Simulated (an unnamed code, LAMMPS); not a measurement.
# A ladder of settings on K+ triflate in vinylene carbonate and dimethyl carbonate and a fluorinated ether (TTE) at 340 K (149 atoms)

Aim: see how far forces, energy, pressure and gap of K+ triflate in vinylene carbonate and dimethyl carbonate and a fluorinated ether (TTE) at 340 K (149 atoms) move when the settings change, and what each change costs. A setting counts as converged where the r.m.s. difference of forces stays under 1 % of the r.m.s. force.

Main program and level: unnamed code; Kohn-Sham DFT, PBE+D4, PAW (set soft_2), plane waves.

Report form: the programs' logs are mostly left out.

**1. The starting structure**

The cell holds 149 atoms: 35 F, 42 C, 28 O, 42 H, 1 S and 1 K. Cell: a = 12.743 Å, b = 12.743 Å, c = 12.743 Å, α = 90.0°, β = 90.0°, γ = 90.0°. 4 vinylene carbonate, 3 dimethyl carbonate, 4 a fluorinated ether (TTE), 1 K+, 1 triflate placed at random, at 1.39 g/cm³; overlaps pushed apart, then 10 ps at 550 K with Joung-Cheatham ions (J. Phys. Chem. B 112, 9020 (2008)); MMFF94 bonds, angles, torsions, charges and radii (Halgren, J. Comput. Chem. 17, 490 (1996)) in harmonic and 12-6 forms; charges of ions scaled by 0.8. Snapshot after 30 ps at 340 K and fixed volume.

Before any run, some limits are plain. The network of contacts between molecules at the start is that of the classical potential that made the cell, and needn't be the one that DFT or experiment would give. The density was typed from a rule of thumb and may lie off the real one at this temperature. Only the Γ point is sampled, in a cell whose shortest periodic width is 13 Å.

**2. Making the structure**

A classical potential supplies the starting structure, since it reaches far longer times than DFT.

This step: classical MD, Joung-Cheatham ions (J. Phys. Chem. B 112, 9020 (2008)); MMFF94 bonds, angles, torsions, charges and radii (Halgren, J. Comput. Chem. 17, 490 (1996)) in harmonic and 12-6 forms; charges of ions scaled by 0.8 (LAMMPS 22 Jul 2025 - Update 4).

Input file in.lmp:

```
# K+ triflate in vinylene carbonate and dimethyl carbonate and a fluorinated ether (TTE)
units real
atom_style full
boundary p p p
bond_style harmonic
angle_style harmonic
dihedral_style opls
improper_style harmonic
special_bonds lj 0 0 0.5 coul 0 0 0.75
read_data data.lmp
neigh_modify delay 0 every 1 check yes one 4000
comm_modify cutoff 12.0
timestep 0.5
thermo_style custom step time temp pe press density
thermo_modify norm yes
# push overlapping molecules apart
pair_style soft 2.6
pair_coeff * * 0.0
variable a equal ramp(1,60)
fix ad all adapt 1 pair soft a * * v_a
velocity all create 550 50659 mom yes dist gaussian
fix lim all nve/limit 0.03
fix lan all langevin 550 550 50 50660 zero yes
thermo 1000
run 3000 post no
unfix ad
pair_style lj/cut/coul/long 9.0
pair_modify mix arithmetic tail yes
pair_coeff 1 1 0.0801 2.5590   # F
pair_coeff 2 2 0.0678 3.3680   # C
pair_coeff 3 3 0.0763 3.0430   # O
pair_coeff 4 4 0.0216 2.5400   # H
pair_coeff 5 5 0.0678 3.4070   # C
pair_coeff 6 6 0.0763 2.9870   # O
# [... 22 lines left out ...]
compute msd all msd com yes
thermo 7500
fix md all nvt temp 340 340 100
run 30000 post no
print "== T340: mean square displacement over the hold $(c_msd[4]:%.2f) A^2"
unfix md
uncompute msd
write_dump all custom T340.dump id type xs ys zs modify sort id
```

Run with:

```
$ lmp -in in.lmp -log none -nocite
```

The input also reads data.lmp (atoms, bonds and types; not printed here).

**3. Plane-wave single point**

This run is the reference for what follows, at a cutoff of 420 eV.

Input file input.yaml:

```yaml
crystal:
  lattice:
    - [12.74297, 0.0, 0.0]
    - [0.0, 12.74297, 0.0]
    - [0.0, 0.0, 12.74297]
  atoms:
    - { symbol: F, position: [0.97704, 0.36621, 0.13127] }
    - { symbol: C, position: [0.01812, 0.44874, 0.17878] }
    - { symbol: F, position: [0.11782, 0.4531, 0.13689] }
    - { symbol: C, position: [0.00977, 0.44209, 0.29787] }
    - { symbol: F, position: [0.05161, 0.35054, 0.34015] }
    - { symbol: F, position: [0.90418, 0.45031, 0.32784] }
    - { symbol: O, position: [0.06614, 0.53004, 0.34281] }
    - { symbol: C, position: [0.07575, 0.51694, 0.449] }
    - { symbol: C, position: [0.09882, 0.61904, 0.49972] }
    - { symbol: F, position: [0.12017, 0.59195, 0.60048] }
    - { symbol: F, position: [0.01364, 0.68408, 0.4958] }
    - { symbol: C, position: [0.19746, 0.67466, 0.45448] }
    - { symbol: F, position: [0.27869, 0.60488, 0.44262] }
    - { symbol: F, position: [0.22874, 0.76472, 0.50844] }
    - { symbol: H, position: [0.96802, 0.50873, 0.14811] }
    - { symbol: H, position: [0.01069, 0.4752, 0.48558] }
    - { symbol: H, position: [0.14712, 0.47129, 0.47166] }
    - { symbol: H, position: [0.18112, 0.70935, 0.37886] }
    - { symbol: F, position: [0.66992, 0.57707, 0.81053] }
    - { symbol: C, position: [0.69338, 0.61401, 0.91083] }
    - { symbol: F, position: [0.59859, 0.62733, 0.95383] }
    - { symbol: C, position: [0.75683, 0.71112, 0.90593] }
    - { symbol: F, position: [0.7009, 0.7899, 0.85246] }
    - { symbol: F, position: [0.84952, 0.69521, 0.86043] }
    - { symbol: O, position: [0.78098, 0.74914, 0.01228] }
    - { symbol: C, position: [0.78521, 0.86326, 0.01705] }
    - { symbol: C, position: [0.86506, 0.92137, 0.94997] }
    - { symbol: F, position: [0.83009, 0.93152, 0.84924] }
    - { symbol: F, position: [0.95738, 0.86332, 0.94866] }
    - { symbol: C, position: [0.88465, 0.03606, 0.9893] }
    - { symbol: F, position: [0.79243, 0.08562, 0.02136] }
    - { symbol: F, position: [0.92848, 0.09496, 0.91701] }
    [... 111 atom lines left out ...]
    - { symbol: O, position: [0.37232, 0.00795, 0.43351] }
    - { symbol: C, position: [0.26084, 0.96448, 0.26067] }
    - { symbol: F, position: [0.18354, 0.99995, 0.19955] }
    - { symbol: F, position: [0.35098, 0.96592, 0.20627] }
    - { symbol: F, position: [0.2414, 0.85726, 0.27866] }
    - { symbol: K, position: [0.30564, 0.94394, 0.61557] }
kpoints:
  mp_grid: { grid: [1, 1, 1] }
hamiltonian:
  xc: pbe
  dispersion: d4
scf:
  occupations: { method: fixed }
output:
  forces: true
  stress: true
  populations: true
  dos:
    method: { smearing: { sigma: 0.08 } }
    de: 0.1
    projected: { site_lists: { C: [C], F: [F], H: [H], K: [K], O: [O] } }
  eigenvalues: true
  write_density: true
  write_potential: true
  volumetric_format: npy
```

Run with:

```
$ dft run input.yaml --threads 8 --pin off --max-ram 15872MiB --backend cpu --events-out ev --progress --plain --runs-dir out
```

Elapsed: 19 s, on 8 threads of Intel Xeon Platinum 8488C (Sapphire Rapids), shared host; peak memory 3.1 GiB; 2.1 min of CPU time.

The program notes that the exchange-correlation potential is rough where the density is thin.

Read from the output:

| Property | Result |
| --- | --- |
| free energy | -57791.1171 eV |
| free energy per atom | -387.8598 eV/atom |
| SCF cycles | 11 |
| pressure | 1.315 GPa |
| r.m.s. force component | 1.089 eV/Å |
| longest force | 5.842 eV/Å |
| Fermi energy | -0.3534 eV |
| gap (highest filled to lowest empty level) | 4.162 eV |
| spilling of the projection | 0.01175 |

The r.m.s. force component of 1.1 eV/Å and the pressure of 1.3 GPa set the scale for the differences below.

**4. Support functions low**

With localised support functions most steps grow linearly with size, though the diagonalisation grows faster unless the density matrix is cut; this run measures error and cost at this size.

This step: Kohn-Sham DFT, PBE+D4, PAW (set soft_2), localised support functions (low) (unnamed code).

input.yaml, the sections that differ from step 3:

```yaml
scf:
  occupations: { method: fixed }
  eigensolver: { kind: { support_functions: { accuracy: low } } }
  max_iter: 150
output:
  forces: true
  stress: true
  populations: true
  dos:
    method: { smearing: { sigma: 0.15 } }
    de: 0.1
    projected: { site_lists: { C: [C], F: [F], H: [H], K: [K], O: [O] } }
  eigenvalues: true
# crystal, kpoints, hamiltonian: as in step 3
```

Wall time 84 s (8 threads); peak memory 4.1 GiB.

The program notes that the band table was not solved further than the SCF left it and it switched symmetry off.

Keys that differ from the reference: support_functions.accuracy = "low" and scf.max_iter = 150.

Forces differ from the reference by 5.4 meV/Å r.m.s., 0.49 % of their size, within a tolerance of 1 %; the energy by -5.9 meV/atom and the pressure by -0.021 GPa. It took 84 s and 15 cycles; the reference's time can't be set against it, since the two runs asked for unlike analyses.

**5. Support functions medium**

With localised support functions most steps grow linearly with size, though the diagonalisation grows faster unless the density matrix is cut; this run measures error and cost at this size. Besides, the program derives a nominal cutoff of 631 eV for this run, against the reference's 420.

This step: Kohn-Sham DFT, PBE+D4, PAW (set soft_2), localised support functions (medium) (unnamed code).

input.yaml, the sections that differ from step 4:

```yaml
scf:
  occupations: { method: fixed }
  eigensolver: { kind: { support_functions: { accuracy: medium } } }
  max_iter: 150
output:
  forces: true
  stress: true
  populations: true
  dos:
    method: { smearing: { sigma: 0.1 } }
    de: 0.1
    projected: { site_lists: { C: [C], F: [F], H: [H], K: [K], O: [O] } }
  eigenvalues: true
# crystal, kpoints, hamiltonian: as in step 4
```

Run time: 93 s. Hardware: 8 threads; peak memory 4.6 GiB.

Keys that differ from the reference: support_functions.accuracy = "medium" and scf.max_iter = 150.

Forces differ from the reference by 5.4 meV/Å r.m.s., 0.50 % of their size, within a tolerance of 1 %; the energy by -5.9 meV/atom and the pressure by -0.022 GPa. It took 93 s and 17 cycles; the reference's time can't be set against it, since the two runs asked for unlike analyses.

**6. Functional BLYP+D4**

BLYP pairs Becke exchange with LYP correlation, a common choice for molecules and liquids; it tends to underbind solids. Besides, the parameters of the dispersion term change with the functional.

This step: Kohn-Sham DFT, BLYP+D4, PAW (set soft_2), plane waves (unnamed code).

Changes to input.yaml since step 5:

```diff
@@ -10,3 +10,3 @@
 hamiltonian:
-  xc: pbe
+  xc: blyp
   dispersion: d4
@@ -14,4 +14,2 @@
   occupations: { method: fixed }
-  eigensolver: { kind: { support_functions: { accuracy: medium } } }
-  max_iter: 150
 output:
```

It took 17 s on 8 threads; peak memory 3.1 GiB; 2 min of CPU time.

Forces differ from the reference by 164 meV/Å r.m.s., 15 % of their size; the pressure by +0.69 GPa and the gap by -0.043 eV.

**7. Charge -1 (smearing 0.025 eV, spin polarised)**

One electron is added with the atoms held, which probes the frontier levels; spin is allowed. Besides, the occupations change to fermi-dirac smearing of 0.025 eV.

This step: Kohn-Sham DFT, PBE+D4, PAW (set soft_2), plane waves (unnamed code).

input.yaml, the sections that differ from step 6:

```yaml
total_charge: -1
hamiltonian:
  xc: pbe
  dispersion: d4
scf:
  occupations: { method: fermi_dirac, width: 0.025 }
  lower_state_search: "off"
output:
  forces: true
  stress: true
  populations: true
  dos:
    method: { smearing: { sigma: 0.1 } }
    de: 0.1
    projected: { site_lists: { C: [C], F: [F], H: [H], K: [K], O: [O] } }
  eigenvalues: true
  write_density: true
  write_potential: true
  volumetric_format: npy
magnetization:
  spin_polarized: true
# crystal, kpoints: as in step 6
```

Elapsed: 39 s, on 8 threads; peak memory 4.9 GiB.

The program notes that spin was on with no starting moments.

Keys that differ from the reference: magnetization.spin_polarized = true, scf.lower_state_search = "off", scf.occupations.method = "fermi_dirac", scf.occupations.width = 0.025 and total_charge = -1.

Forces differ from the reference by 88 meV/Å r.m.s., 8.1 % of their size. It took 2.0 times the reference's time (shared host, so rough). The charged cell sits on a uniform background, and 2 levels, counted over both spins, are partly filled, with a moment of 0.00 μB; smearing, self-interaction or a start without moments can each leave the charge so.

Read from the output:

```
free energy                             : -57787.2740 eV
free energy per atom                    : -387.8341 eV/atom
SCF cycles                              : 23
pressure                                : 1.459 GPa
r.m.s. force component                  : 1.051 eV/Å
longest force                           : 5.573 eV/Å
Fermi energy                            : 3.963 eV
levels partly filled by over 2 per cent : 2
spilling of the projection              : 0.01207
```

Length of the force by element and coordination:

| element | coordination | atoms | mean length of the force (eV/Å) | spread | least | most |
| --- | --- | --- | --- | --- | --- | --- |
| C | all | 42 | 2.16 | 1.21 | 0.165 | 5.57 |
| C | 3 | 15 | 2.76 | 1.46 | 0.750 | 5.57 |
| C | 4 | 27 | 1.83 | 0.878 | 0.165 | 3.93 |
| F | all | 35 | 1.09 | 0.535 | 0.149 | 2.82 |
| F | 1 | 33 | 1.04 | 0.503 | 0.149 | 2.82 |
| F | 2 | 2 | 1.83 | 0.497 | 1.33 | 2.33 |
| H | all | 42 | 1.13 | 0.641 | 0.264 | 2.92 |
| K | all | 1 | 0.434 | 0 | 0.434 | 0.434 |
| O | all | 28 | 1.77 | 0.905 | 0.431 | 3.61 |
| O | 1 | 6 | 2.06 | 0.917 | 0.671 | 3.06 |
| O | 2 | 22 | 1.68 | 0.884 | 0.431 | 3.61 |
| S | all | 1 | 2.02 | 0 | 2.02 | 2.02 |

Löwdin charges by element and coordination (they lack the spilled electrons, 0.052 e an atom on average):

| element | coordination | atoms | mean charge (e) | spread | least | most |
| --- | --- | --- | --- | --- | --- | --- |
| C | all | 42 | 0.305 | 0.361 | -0.255 | 0.761 |
| C | 3 | 15 | 0.332 | 0.329 | 0.0088 | 0.716 |
| C | 4 | 27 | 0.290 | 0.377 | -0.255 | 0.761 |
| F | all | 35 | -0.239 | 0.0203 | -0.277 | -0.181 |
| F | 1 | 33 | -0.238 | 0.0205 | -0.277 | -0.181 |
| F | 2 | 2 | -0.254 | 0.0074 | -0.262 | -0.247 |
| H | all | 42 | 0.218 | 0.0185 | 0.169 | 0.248 |
| K | all | 1 | 0.784 | 0 | 0.784 | 0.784 |
| O | all | 28 | -0.355 | 0.174 | -0.806 | -0.174 |
| O | 1 | 6 | -0.487 | 0.130 | -0.770 | -0.380 |
| O | 2 | 22 | -0.320 | 0.167 | -0.806 | -0.174 |
| S | all | 1 | 2.29 | 0 | 2.29 | 2.29 |

States in the cell by windows of 1 eV, zero at the Fermi level; the larger projections on atomic orbitals stand beside the total:

| from (eV) | to (eV) | total up | total down | F p | C p | O p | H s |
| --- | --- | --- | --- | --- | --- | --- | --- |
| -14 | -13 | 21.0 | 21.0 | 19.5 | 13.4 | 2.7 | 1.8 |
| -13 | -12 | 24.3 | 24.3 | 21.9 | 13.4 | 5.5 | 3.2 |
| -12 | -11 | 15.2 | 15.2 | 5.8 | 10.4 | 9.9 | 1.7 |
| -11 | -10 | 18.6 | 18.6 | 13.6 | 8.9 | 7.4 | 4.4 |
| -10 | -9 | 43.1 | 43.1 | 44.2 | 11.0 | 21.1 | 3.9 |
| -9 | -8 | 41.0 | 41.0 | 53.4 | 7.8 | 15.7 | 2.9 |
| -8 | -7 | 17.4 | 17.4 | 10.1 | 9.1 | 10.0 | 4.0 |
| -7 | -6 | 14.3 | 14.3 | 5.0 | 3.9 | 16.6 | 2.2 |
| -6 | -5 | 12.5 | 12.5 | 0.7 | 1.5 | 20.8 | 1.1 |
| -5 | -4 | 5.0 | 5.0 | 0.0 | 4.4 | 5.4 | 0.0 |
| -4 | -1 | 0.0 | 0.0 | 0.0 | 0.0 | 0.0 | 0.0 |
| -1 | 0 | 0.6 | 0.6 | 0.0 | 0.4 | 0.2 | 0.2 |
| 0 | 1 | 19.0 | 19.0 | 2.1 | 19.0 | 6.1 | 2.6 |
| 1 | 2 | 17.6 | 17.6 | 3.1 | 12.0 | 2.0 | 4.1 |
| 2 | 3 | 17.9 | 17.9 | 2.3 | 8.6 | 2.0 | 4.7 |
| 3 | 4 | 24.4 | 24.4 | 2.0 | 10.4 | 3.4 | 6.4 |
| 4 | 5 | 29.1 | 29.1 | 2.4 | 12.3 | 3.3 | 6.0 |

Between -26 and -14 eV lie 119 more states.

The stored curve holds about 545 of the 639 electrons; the rest, give or take the few that broadening carries across the Fermi level, lie in deeper levels below its range.

Not all projections were asked for or kept, so they needn't add up to the total.

The levels nearest the highest filled one (over half full), pooled over k-points and spins:

| level less the highest filled one (eV) | occupation |
| --- | --- |
| -0.454 | 1 |
| -0.454 | 1 |
| -0.25 | 1 |
| -0.25 | 1 |
| 0 | 1 |
| 0 | 1 |
| 4.24 | 0.48 |
| 4.24 | 0.48 |
| 4.35 | 0.014 |
| 4.35 | 0.014 |
| 4.38 | 0.004 |
| 4.38 | 0.004 |

Electrostatic potential energy in the ab plane at fractional z = 0.392, with atoms of H and F and C and O and S within 0.2 Å of it. With pseudopotentials it is smooth inside the atoms' cores, unlike the true potential.

Values in eV, 13 rows by 16 columns, each cell a mean:
```
  2   6   2  -2  -8  -1   2   6   6   5   5  -9   0   3  -4 -17
  0   6   6   6   5   6   6   5  -1   1   5   6   6   2  -6 -21
  4   6   5   5   5   5   5   4  -8  -5   2   4   6   6   5   3
  6   4  -7  -9   3   5   5   5   3  -1 -16  -9   4   6   6   6
  5   3  -1  -3  -1   5   5   5   4  -2 -29 -18   2   5   6   6
 -1  -7   2   3  -1   5   6   5   5   2  -7  -3   3   5   5   5
 -4 -10   2   5   5   5   5   5   5  -9 -35  -1   4   5   4   3
  1   2   4   5   5   5   5   5   5   3  -2   5   5   5   4   3
  0   1   5   6   6   5   5   5   2   0   5   5   5   5   5   5
  5   6   6   6   6   6   6   5  -8 -26  -1   5   5   6   6   6
  6   6   7   6   2   6   6   6  -6 -24 -13   2   5   6   6   6
  6   6   6  -3 -19  -1   6   6   4  -2 -29 -16   4   6   6   6
  6   6   0 -24 -35 -23  -6   6   6   3 -12 -35 -10   6   5   5
```
Columns run along a (12.7 Å; values clipped at the 3rd and 97th percentile), rows up along b (12.7 Å). Atoms in or near the plane, at fractional coordinates: H at (0.18, 0.71), F at (0.64, 0.49), C at (0.67, 0.67), H at (0.55, 0.83), O at (0.72, 0.01), C at (0.58, 0.22), S at (0.27, 0.04).

Valence density in the ab plane at fractional z = 0.392, with atoms of H and F and C and O and S within 0.2 Å of it. It is the smooth field of the valence electrons, not physical close to the nuclei.

Ten steps, logarithmic in the rise over the least value, from '0' (0.00 × 1e0 e/Å³) to '9' (8.67 × 1e0 e/Å³), each cell a mean:
```
310124555444555310000002477631122344
421012222111222100000000123211245566
421000000000000000111100000001245566
421000000000000001255321110000112344
431000000000000001245323332000000124
221001221000000000122234543100000012
100014553100000000112335553210000000
000024554221000000123456654211000000
001112333443200000123346653210000000
123221123564200000001134542100000000
356532112332100000001245432100000001
356642100000000000002589742000011111
234431100000000000002599841000123321
222210000000000000001255420000123321
244310000000000000000011000000011111
355420000000000000012110000000000001
233210000000000000245431000000000000
000000000000000001356642100000000000
000000001111000001356664310000000000
000000023443100001245666531000000000
000000124654210000122456642100000000
000001135654321100001246654210000000
000013455445554310000135677631000000
100125666556676420000024689852000011
```
Columns run along a (12.7 Å), rows up along b (12.7 Å). Atoms in or near the plane, at fractional coordinates: H at (0.18, 0.71), F at (0.64, 0.49), C at (0.67, 0.67), H at (0.55, 0.83), O at (0.72, 0.01), C at (0.58, 0.22), S at (0.27, 0.04).

**8. Dispersion D3(BJ)+ATM**

One dispersion term is swapped for another; the reference holds D4. Such a term doesn't depend on the density, so the levels stay.

This step: Kohn-Sham DFT, PBE+D3(BJ) with three-body term, PAW (set soft_2), plane waves (unnamed code).

input.yaml, the sections that differ from step 7:

```yaml
hamiltonian:
  xc: pbe
  dispersion: d3bjatm
scf:
  occupations: { method: fixed }
output:
  forces: true
  stress: true
  populations: true
  dos:
    method: { smearing: { sigma: 0.1 } }
    de: 0.1
    projected: { site_lists: { C: [C], F: [F], H: [H], K: [K], O: [O] } }
  eigenvalues: true
# crystal, kpoints: as in step 7
# total_charge: removed
# magnetization: removed
```

The job ended after 15 s (8 threads; peak memory 3.1 GiB; 1.7 min of CPU time).

Forces differ from the reference by 15 meV/Å r.m.s., 1.4 % of their size; the pressure by +0.079 GPa.

[end of part 1 of 2]

[Logs are printed without paths, hosts, clocks, repeated set-up lines and the standing remarks that a program may print on its own settings, such as how far it seeks lower states.]

[Hosts, paths, dates, database ids (printed as entryN), source tags and the programs' standing remarks are cut or masked in the printed files.]

[The MMFF94 radii named for the starting cell were scaled by 0.96; in molecules described by MMFF94, hydrogen bound to N, O or S took a small fixed 12-6 site in their place.]
